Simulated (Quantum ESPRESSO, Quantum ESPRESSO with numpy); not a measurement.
# SiC (Moissanite 3C) under biaxial strain, [001] free, part 3 of 3

How do the gap, the valleys and the masses of SiC (Moissanite 3C) change in a film strained to its substrate, grown along [001]? The cell was relaxed beforehand at this level; its volume lies 1.5 % over that of the starting entry.

Quantum ESPRESSO 7.5; DFT PBE, scalar-relativistic, plane waves, PseudoDojo norm-conserving pseudopotentials, table sr-pbe-0.4.1-standard.

So far, gap (eV): step 4 (band edges, strain +0 %) 1.38; step 8 (strain 0.005) 1.29; step 10 (strain -0.01) 1.28; step 12 (strain 0.01) 1.22; step 14 (strain -0.015) 1.22.

### Step 16. Band edges, strain +1.5 %

Input file bands.in:

```
&CONTROL
  verbosity = 'high'
  calculation = 'bands'
  prefix      = 'x'
  outdir      = './tmp'
  pseudo_dir  = './pseudo'
/
&SYSTEM
  nbnd = 12
  ibrav       = 0
  nat         = 2
  ntyp        = 2
  ecutwfc     = 82.0
  occupations = 'smearing'
  smearing    = 'gaussian'
  degauss     = 0.001
/
&ELECTRONS
  diago_full_acc = .true.
  diago_thr_init = 1.0d-9
  conv_thr         = 1.0d-10
  mixing_beta      = 0.7
  electron_maxstep = 100
/
ATOMIC_SPECIES
 Si     28.0850  Si.upf
 C      12.0110  C.upf
CELL_PARAMETERS angstrom
     0.000000000    2.222551432    2.167792379
     2.222551432    0.000000000    2.167792379
     2.222551432    2.222551432    0.000000000
ATOMIC_POSITIONS crystal
 Si     0.000000000   0.000000000   0.000000000
 C      0.750000000   0.750000000   0.750000000
K_POINTS crystal
 159
   0.000000000  0.500000000  0.500000000 1
   0.000000000  0.514149202  0.514149202 1
   0.014149202  0.500000000  0.514149202 1
   0.013800595  0.513800595  0.500000000 1
   0.010004997  0.510004997  0.520009993 1
  -0.010004997  0.510004997  0.500000000 1
   0.009758494  0.519763491  0.510004997 1
  -0.009758494  0.500246502  0.510004997 1
      [... 151 more points cut here ...]
```

Command:

```sh
OMP_NUM_THREADS=1 mpirun -n 4 pw.x -nk 4 -in bands.in > bands.out
```

Output:

```text
[banner, memory and clock lines left out]
Program PWSCF v.7.5

     Atomic positions and unit cell read from directory:
     ./tmp/x.save/

     Message from routine setup:
     using ibrav=0 with symmetry is DISCOURAGED, use correct ibrav instead

     G-vector sticks info

     bravais-lattice index     =            0
     lattice parameter (alat)  =       5.8670  a.u.
     unit-cell volume          =     144.5266 (a.u.)^3
     number of atoms/cell      =            2
     number of atomic types    =            2
     number of electrons       =         8.00
[...]
23.2276  28.7730  30.4002  30.8444

          k = 0.6985 0.0198-0.0000 (  1800 PWs)   bands (ev):

    -1.2734   1.2789   5.9999   6.0415  10.5648  13.4510  22.2996  23.0596
    23.2237  28.7211  30.4771  30.7293

          k = 0.6985 0.0000 0.0198 (  1796 PWs)   bands (ev):

    -1.2735   1.2788   6.0014   6.0385  10.5658  13.4512  22.3334  23.0312
    23.2300  28.7386  30.3232  30.8985

     [... levels at further points cut ...]
          k = 0.0086-0.0086-0.0086 (  1819 PWs)   bands (ev):

    -6.0686   9.0044   9.0144   9.1709  14.8964  16.1021  16.1763  16.1769
    23.0092  23.7053  25.0129  25.7858

     XML data file, pseudopotentials, collected wavefunctions
```

Wall time 22 s (4 MPI ranks of Intel Xeon at 2.70GHz, shared host); peak memory 0.17 GiB; 86 s of CPU time.

Principal masses from central differences at 0.008 and 0.03 1/Å; none where several bands meet, where no mass tensor could be fitted or where the gap at the point is too small for a parabola; 0.04 and 0.08 1/Å away from Γ, extrapolated to zero step, since the plane-wave count jumps with k. Band extrema:

| band | point | k1 | k2 | k3 | valleys in the zone | degeneracy | E - E_VBM (eV) | direct gap there (eV) | m1 (m_e) | m2 (m_e) | m3 (m_e) | DOS mass of one valley (m_e) | conductivity mass (m_e) | non-parabolicity (1/eV) |
| --- | --- | --- | --- | --- | --- | --- | --- | --- | --- | --- | --- | --- | --- | --- |
| conduction | X | 0 | 0.5 | 0.5 | 2 | 1 | 1.361 | 4.483 | 0.222 | 0.231 | 0.698 | 0.33 | 0.293 | - |
| conduction | X | 0.5 | 0.5 | 0 | 1 | 1 | 1.14 | 4.543 | 0.236 | 0.236 | 0.656 | 0.332 | 0.3 | - |
| valence | Γ | 0 | 0 | 0 | 1 | 1 | 0 | 5.709 | 0.356 | 0.579 | 0.579 | 0.492 | 0.479 | - |

The gap is 1.140 eV, -235 meV against the first member of the series.

### Step 17. Cell, strain -2 %

The cell differs from the one that the last finished run ended in (a 3.105 → 3.086 Å, b 3.105 → 3.086 Å, c 3.143 → 3.035 Å, α 59.6 → 60.5°, β 59.6 → 60.5°, γ 60.8 → 58.9°).

Input file scf.in:

```
&CONTROL
  calculation = 'scf'
  prefix      = 'x'
  outdir      = './tmp'
  pseudo_dir  = './pseudo'
  tprnfor     = .true.
  tstress     = .true.
/
&SYSTEM
  ibrav       = 0
  nat         = 2
  ntyp        = 2
  ecutwfc     = 82.0
  occupations = 'smearing'
  smearing    = 'gaussian'
  degauss     = 0.001
/
&ELECTRONS
  conv_thr         = 1.0d-10
  mixing_beta      = 0.7
  electron_maxstep = 100
/
ATOMIC_SPECIES
 Si     28.0850  Si.upf
 C      12.0110  C.upf
CELL_PARAMETERS angstrom
     0.000000000    2.145911727    2.217990228
     2.145911727    0.000000000    2.217990228
     2.145911727    2.145911727    0.000000000
ATOMIC_POSITIONS crystal
 Si     0.000000000   0.000000000   0.000000000
 C      0.750000000   0.750000000   0.750000000
K_POINTS automatic
 8 8 8 0 0 0
```

Command:

```sh
OMP_NUM_THREADS=1 mpirun -n 4 pw.x -nk 4 -in scf.in > scf.out
```

Output:

```text
[banner, memory and clock lines left out]
Program PWSCF v.7.5

     Message from routine setup:
     using ibrav=0 with symmetry is DISCOURAGED, use correct ibrav instead

     G-vector sticks info

     bravais-lattice index     =            0
     lattice parameter (alat)  =       5.8320  a.u.
     unit-cell volume          =     137.8510 (a.u.)^3
     number of atoms/cell      =            2
     number of atomic types    =            2
[...]
Total force =     0.000000     Total SCF correction =     0.000000

     Computing stress (Cartesian axis) and pressure

          total   stress  (Ry/bohr**3)                   (kbar)     P=       61.00
   0.00062148   0.00000000  -0.00000000           91.42        0.00       -0.00
   0.00000000   0.00062148  -0.00000000            0.00       91.42       -0.00
  -0.00000000  -0.00000000   0.00000105           -0.00       -0.00        0.15

     XML data file, charge density, pseudopotentials, collected wavefunctions
[key lines of the parts left out:]
!    total energy              =     -20.53850469 Ry
the Fermi energy is    10.1633 ev
convergence has been achieved in  11 iterations
```

Wall time 8.3 s (4 MPI ranks); peak memory 0.17 GiB; 31 s of CPU time.

With a free strain of +1.29 %, built into this cell, the stress on the free axis is gone.

### Step 18. Band edges, strain -2 %

Input file bands.in:

```
&CONTROL
  verbosity = 'high'
  calculation = 'bands'
  prefix      = 'x'
  outdir      = './tmp'
  pseudo_dir  = './pseudo'
/
&SYSTEM
  nbnd = 12
  ibrav       = 0
  nat         = 2
  ntyp        = 2
  ecutwfc     = 82.0
  occupations = 'smearing'
  smearing    = 'gaussian'
  degauss     = 0.001
/
&ELECTRONS
  diago_full_acc = .true.
  diago_thr_init = 1.0d-9
  conv_thr         = 1.0d-10
  mixing_beta      = 0.7
  electron_maxstep = 100
/
ATOMIC_SPECIES
 Si     28.0850  Si.upf
 C      12.0110  C.upf
CELL_PARAMETERS angstrom
     0.000000000    2.145911727    2.217990228
     2.145911727    0.000000000    2.217990228
     2.145911727    2.145911727    0.000000000
ATOMIC_POSITIONS crystal
 Si     0.000000000   0.000000000   0.000000000
 C      0.750000000   0.750000000   0.750000000
K_POINTS crystal
 212
   0.000000000  0.500000000  0.500000000 1
   0.000000000  0.513661298  0.513661298 1
   0.013661298  0.500000000  0.513661298 1
   0.014120164  0.514120164  0.500000000 1
   0.009659997  0.509659997  0.519319993 1
  -0.009659997  0.509659997  0.500000000 1
   0.009984464  0.519644461  0.509659997 1
  -0.009984464  0.499675533  0.509659997 1
      [... 204 more points cut here ...]
```

Command:

```sh
OMP_NUM_THREADS=1 mpirun -n 4 pw.x -nk 4 -in bands.in > bands.out
```

Output:

```text
[banner, memory and clock lines left out]
Program PWSCF v.7.5

     Atomic positions and unit cell read from directory:
     ./tmp/x.save/

     Message from routine setup:
     using ibrav=0 with symmetry is DISCOURAGED, use correct ibrav instead

     G-vector sticks info

     bravais-lattice index     =            0
     lattice parameter (alat)  =       5.8320  a.u.
     unit-cell volume          =     137.8510 (a.u.)^3
     number of atoms/cell      =            2
     number of atomic types    =            2
     number of electrons       =         8.00
[...]
24.7143  29.7641  31.6215  32.2214

          k = 0.7191 0.0196-0.0000 (  1724 PWs)   bands (ev):

    -0.6823   1.9615   6.2870   6.3424  10.9433  13.8729  23.2247  24.2472
    24.7164  29.7379  31.5667  32.2425

          k = 0.7191-0.0000 0.0196 (  1724 PWs)   bands (ev):

    -0.6821   1.9616   6.2864   6.3450  10.9418  13.8726  23.1879  24.2771
    24.7062  29.7210  31.6986  32.1545

     [... levels at further points cut ...]
          k = 0.0851 0.0397-0.0227 (  1751 PWs)   bands (ev):

    -5.7293   9.1252   9.3726   9.6636  16.2825  16.8834  17.2362  17.4777
    23.2944  23.9356  26.3287  26.8562

     XML data file, pseudopotentials, collected wavefunctions
```

The job ended after 19 s (4 MPI ranks; peak memory 0.17 GiB).

Principal masses from central differences at 0.008 and 0.03 1/Å; none where several bands meet, where no mass tensor could be fitted or where the gap at the point is too small for a parabola; 0.04 and 0.08 1/Å away from Γ, extrapolated to zero step, since the plane-wave count jumps with k; further search points (duplicates, points on the flank of a listed extremum, points without a mass tensor) are left out. Band extrema:

| band | point | k1 | k2 | k3 | valleys in the zone | degeneracy | E - E_VBM (eV) | direct gap there (eV) | m1 (m_e) | m2 (m_e) | m3 (m_e) | DOS mass of one valley (m_e) | conductivity mass (m_e) | non-parabolicity (1/eV) |
| --- | --- | --- | --- | --- | --- | --- | --- | --- | --- | --- | --- | --- | --- | --- |
| conduction | X | 0 | 0.5 | 0.5 | 2 | 1 | 1.174 | 4.558 | 0.224 | 0.236 | 0.649 | 0.325 | 0.293 | - |
| conduction | X | 0.5 | 0.5 | 0 | 1 | 1 | 1.478 | 4.533 | 0.219 | 0.219 | 0.708 | 0.324 | 0.284 | - |
| valence | Γ | 0 | 0 | 0 | 1 | 2 | 0 | 6.285 | - | - | - | - | - | - |

The gap is 1.174 eV, -201 meV against the first member of the series.

### Step 19. Cell, strain +2 %

The cell differs from the one that the last finished run ended in (a 3.086 → 3.107 Å, b 3.086 → 3.107 Å, c 3.035 → 3.159 Å, α 60.5 → 59.5°, β 60.5 → 59.5°, γ 58.9 → 61.1°).

scf.in: that of step 17 with these lines changed.

```diff
@@ -26,5 +26,5 @@
 CELL_PARAMETERS angstrom
-     0.000000000    2.145911727    2.217990228
-     2.145911727    0.000000000    2.217990228
-     2.145911727    2.145911727    0.000000000
+     0.000000000    2.233499961    2.160203668
+     2.233499961    0.000000000    2.160203668
+     2.233499961    2.233499961    0.000000000
 ATOMIC_POSITIONS crystal
```

Command:

```sh
OMP_NUM_THREADS=1 mpirun -n 4 pw.x -nk 4 -in scf.in > scf.out
```

Output:

```text
[banner, memory and clock lines left out]
Program PWSCF v.7.5

     Message from routine setup:
     using ibrav=0 with symmetry is DISCOURAGED, use correct ibrav instead

     G-vector sticks info

     bravais-lattice index     =            0
     lattice parameter (alat)  =       5.8719  a.u.
     unit-cell volume          =     145.4431 (a.u.)^3
     number of atoms/cell      =            2
     number of atomic types    =            2
[...]
Total force =     0.000000     Total SCF correction =     0.000000

     Computing stress (Cartesian axis) and pressure

          total   stress  (Ry/bohr**3)                   (kbar)     P=      -53.01
  -0.00054052  -0.00000000   0.00000000          -79.51       -0.00        0.00
   0.00000000  -0.00054052   0.00000000            0.00      -79.51        0.00
  -0.00000000   0.00000000   0.00000003           -0.00        0.00        0.00

     XML data file, charge density, pseudopotentials, collected wavefunctions
[key lines of the parts left out:]
!    total energy              =     -20.53868196 Ry
the Fermi energy is     9.3839 ev
convergence has been achieved in  12 iterations
```

The job ended after 8.2 s (4 MPI ranks; peak memory 0.17 GiB; 31 s of CPU time).

With a free strain of -1.35 %, built into this cell, the stress on the free axis is gone.

### Step 20. Band edges, strain +2 %

Input file bands.in:

```
&CONTROL
  verbosity = 'high'
  calculation = 'bands'
  prefix      = 'x'
  outdir      = './tmp'
  pseudo_dir  = './pseudo'
/
&SYSTEM
  nbnd = 12
  ibrav       = 0
  nat         = 2
  ntyp        = 2
  ecutwfc     = 82.0
  occupations = 'smearing'
  smearing    = 'gaussian'
  degauss     = 0.001
/
&ELECTRONS
  diago_full_acc = .true.
  diago_thr_init = 1.0d-9
  conv_thr         = 1.0d-10
  mixing_beta      = 0.7
  electron_maxstep = 100
/
ATOMIC_SPECIES
 Si     28.0850  Si.upf
 C      12.0110  C.upf
CELL_PARAMETERS angstrom
     0.000000000    2.233499961    2.160203668
     2.233499961    0.000000000    2.160203668
     2.233499961    2.233499961    0.000000000
ATOMIC_POSITIONS crystal
 Si     0.000000000   0.000000000   0.000000000
 C      0.750000000   0.750000000   0.750000000
K_POINTS crystal
 159
   0.000000000  0.500000000  0.500000000 1
   0.000000000  0.514218902  0.514218902 1
   0.014218902  0.500000000  0.514218902 1
   0.013752284  0.513752284  0.500000000 1
   0.010054282  0.510054282  0.520108565 1
  -0.010054282  0.510054282  0.500000000 1
   0.009724333  0.519778615  0.510054282 1
  -0.009724333  0.500329949  0.510054282 1
      [... 151 more points cut here ...]
```

Command:

```sh
OMP_NUM_THREADS=1 mpirun -n 4 pw.x -nk 4 -in bands.in > bands.out
```

Output:

```text
[banner, memory and clock lines left out]
Program PWSCF v.7.5

     Atomic positions and unit cell read from directory:
     ./tmp/x.save/

     Message from routine setup:
     using ibrav=0 with symmetry is DISCOURAGED, use correct ibrav instead

     G-vector sticks info

     bravais-lattice index     =            0
     lattice parameter (alat)  =       5.8719  a.u.
     unit-cell volume          =     145.4431 (a.u.)^3
     number of atoms/cell      =            2
     number of atomic types    =            2
     number of electrons       =         8.00
[...]
23.0134  28.6493  30.1059  30.5437

          k = 0.6956 0.0198 0.0000 (  1806 PWs)   bands (ev):

    -1.3492   1.1890   5.9605   6.0148  10.5209  13.4014  22.0382  23.0003
    23.0371  28.5928  30.1894  30.4706

          k = 0.6956 0.0000 0.0198 (  1806 PWs)   bands (ev):

    -1.3494   1.1889   5.9619   6.0115  10.5223  13.4017  22.0723  23.0016
    23.0171  28.6175  30.0321  30.5904

     [... levels at further points cut ...]
          k = 0.0086-0.0086-0.0086 (  1843 PWs)   bands (ev):

    -6.0964   8.9118   8.9218   9.1294  14.7433  15.9673  16.0685  16.0687
    22.7768  23.6851  24.8428  25.5643

     XML data file, pseudopotentials, collected wavefunctions
```

It took 18 s on 4 MPI ranks; peak memory 0.17 GiB; 70 s of CPU time.

Principal masses from central differences at 0.008 and 0.03 1/Å; none where several bands meet, where no mass tensor could be fitted or where the gap at the point is too small for a parabola; 0.04 and 0.08 1/Å away from Γ, extrapolated to zero step, since the plane-wave count jumps with k. Band extrema:

| band | point | k1 | k2 | k3 | valleys in the zone | degeneracy | E - E_VBM (eV) | direct gap there (eV) | m1 (m_e) | m2 (m_e) | m3 (m_e) | DOS mass of one valley (m_e) | conductivity mass (m_e) | non-parabolicity (1/eV) |
| --- | --- | --- | --- | --- | --- | --- | --- | --- | --- | --- | --- | --- | --- | --- |
| conduction | X | 0 | 0.5 | 0.5 | 2 | 1 | 1.358 | 4.466 | 0.221 | 0.232 | 0.705 | 0.331 | 0.293 | - |
| conduction | X | 0.5 | 0.5 | 0 | 1 | 1 | 1.065 | 4.546 | 0.238 | 0.238 | 0.65 | 0.333 | 0.302 | - |
| valence | Γ | 0 | 0 | 0 | 1 | 1 | 0 | 5.598 | 0.353 | 0.575 | 0.575 | 0.489 | 0.475 | - |

The gap is 1.065 eV, -310 meV against the first member of the series.

### Step 21. The series

This step: DFT PBE, scalar-relativistic, plane waves, PseudoDojo norm-conserving pseudopotentials, table sr-pbe-0.4.1-standard (Quantum ESPRESSO with numpy post-processing).

In-plane strain imposed, axis 001 free. Series, by row:

| imposed strain | strain of the first free axis | strain of the second free axis | pressure (GPa) | volume (Å³/atom) | gap (eV) | VBM | CBM | electron conductivity mass (m_e) | hole conductivity mass (m_e) | next valence level below the top (eV) | next conduction valley above the bottom (eV) |
| --- | --- | --- | --- | --- | --- | --- | --- | --- | --- | --- | --- |
| -0.02 | 0.01292 | - | 6.1 | 10.21 | 1.174 | Γ | X (0,0.5,0.5) | 0.293 | 0.561 | - | 0.304 |
| -0.015 | 0.00977 | - | 4.49 | 10.29 | 1.225 | Γ | X (0,0.5,0.5) | 0.293 | 0.594 | - | 0.2272 |
| -0.01 | 0.00657 | - | 2.94 | 10.36 | 1.275 | Γ | X (0,0.5,0.5) | 0.293 | 0.643 | 0.1157 | 0.151 |
| -0.005 | 0.00332 | - | 1.45 | 10.43 | 1.325 | Γ | X (0,0.5,0.5) | 0.293 | 0.693 | 0.0571 | 0.0753 |
| 0 | 0 | - | 0.01 | 10.5 | 1.375 | Γ | X (0,0.5,0.5) | 0.293 | 0.547 | - | - |
| 0.005 | -0.00332 | - | -1.38 | 10.57 | 1.295 | Γ | X (0.5,0.5,0) | 0.295 | - | 0.0553 | 0.0744 |
| 0.01 | -0.00663 | - | -2.74 | 10.64 | 1.217 | Γ | X (0.5,0.5,0) | 0.297 | 0.482 | 0.1089 | 0.1475 |
| 0.015 | -0.01001 | - | -4.05 | 10.71 | 1.14 | Γ | X (0.5,0.5,0) | 0.3 | 0.479 | - | 0.2203 |
| 0.02 | -0.01347 | - | -5.3 | 10.78 | 1.065 | Γ | X (0.5,0.5,0) | 0.302 | 0.475 | - | 0.2929 |

### Step 22. Outcome

| Property | Result |
| --- | --- |
| strain -2 % | gap 1.174 eV, electron conductivity mass 0.293 mₑ |
| strain -1.5 % | gap 1.225 eV, electron conductivity mass 0.293 mₑ |
| strain -1 % | gap 1.275 eV, electron conductivity mass 0.293 mₑ |
| strain -0.5 % | gap 1.325 eV, electron conductivity mass 0.293 mₑ |
| strain +0 % | gap 1.375 eV, electron conductivity mass 0.293 mₑ |
| strain +0.5 % | gap 1.295 eV, electron conductivity mass 0.295 mₑ |
| strain +1 % | gap 1.217 eV, electron conductivity mass 0.297 mₑ |
| strain +1.5 % | gap 1.140 eV, electron conductivity mass 0.3 mₑ |
| strain +2 % | gap 1.065 eV, electron conductivity mass 0.302 mₑ |

What this shows: Under compression the gap changes by -100 meV for each per cent of compression (line through 5 points, worst residual 0 meV). Under tension the gap changes by -155 meV for each per cent of tension (line through 5 points, worst residual 2 meV). At small strain the free axis responds with -0.66 times the imposed strain, which is −2C12/C11 in a cubic crystal. The strain splits the valence top: the next level lies 116 meV below it at -1 % and 109 meV below it at +1 %. Without spin–orbit coupling, spacings that are not well above its splitting, and the hole masses, are not those of the real crystal. The structure type is kept, and no dislocations or phase changes relieve the strain. Valleys keep the names that they have in the unstrained crystal. The electron mass in the table averages three directions; which valleys are lowest decides the masses in and across the plane. Masses in the series are curvatures where the edge is a single band and thermal averages where it is degenerate or crowded, so they are not all alike in kind. Semilocal functionals usually give gaps that are too small, and light masses that are too light along with them. Principal masses come from a fit over all directions and scatter against single directions by up to about 15 % where the bands are not parabolic.

[Launcher and loader lines and one remark on files are left out of these logs.]

[Logs are printed without paths, hosts, clocks, repeated set-up lines and the standing remarks that a program may print on its own settings, such as how far it seeks lower states.]

[Hosts, paths, dates, database ids (printed as entryN), source tags and the programs' standing remarks are cut or masked in the printed files.]
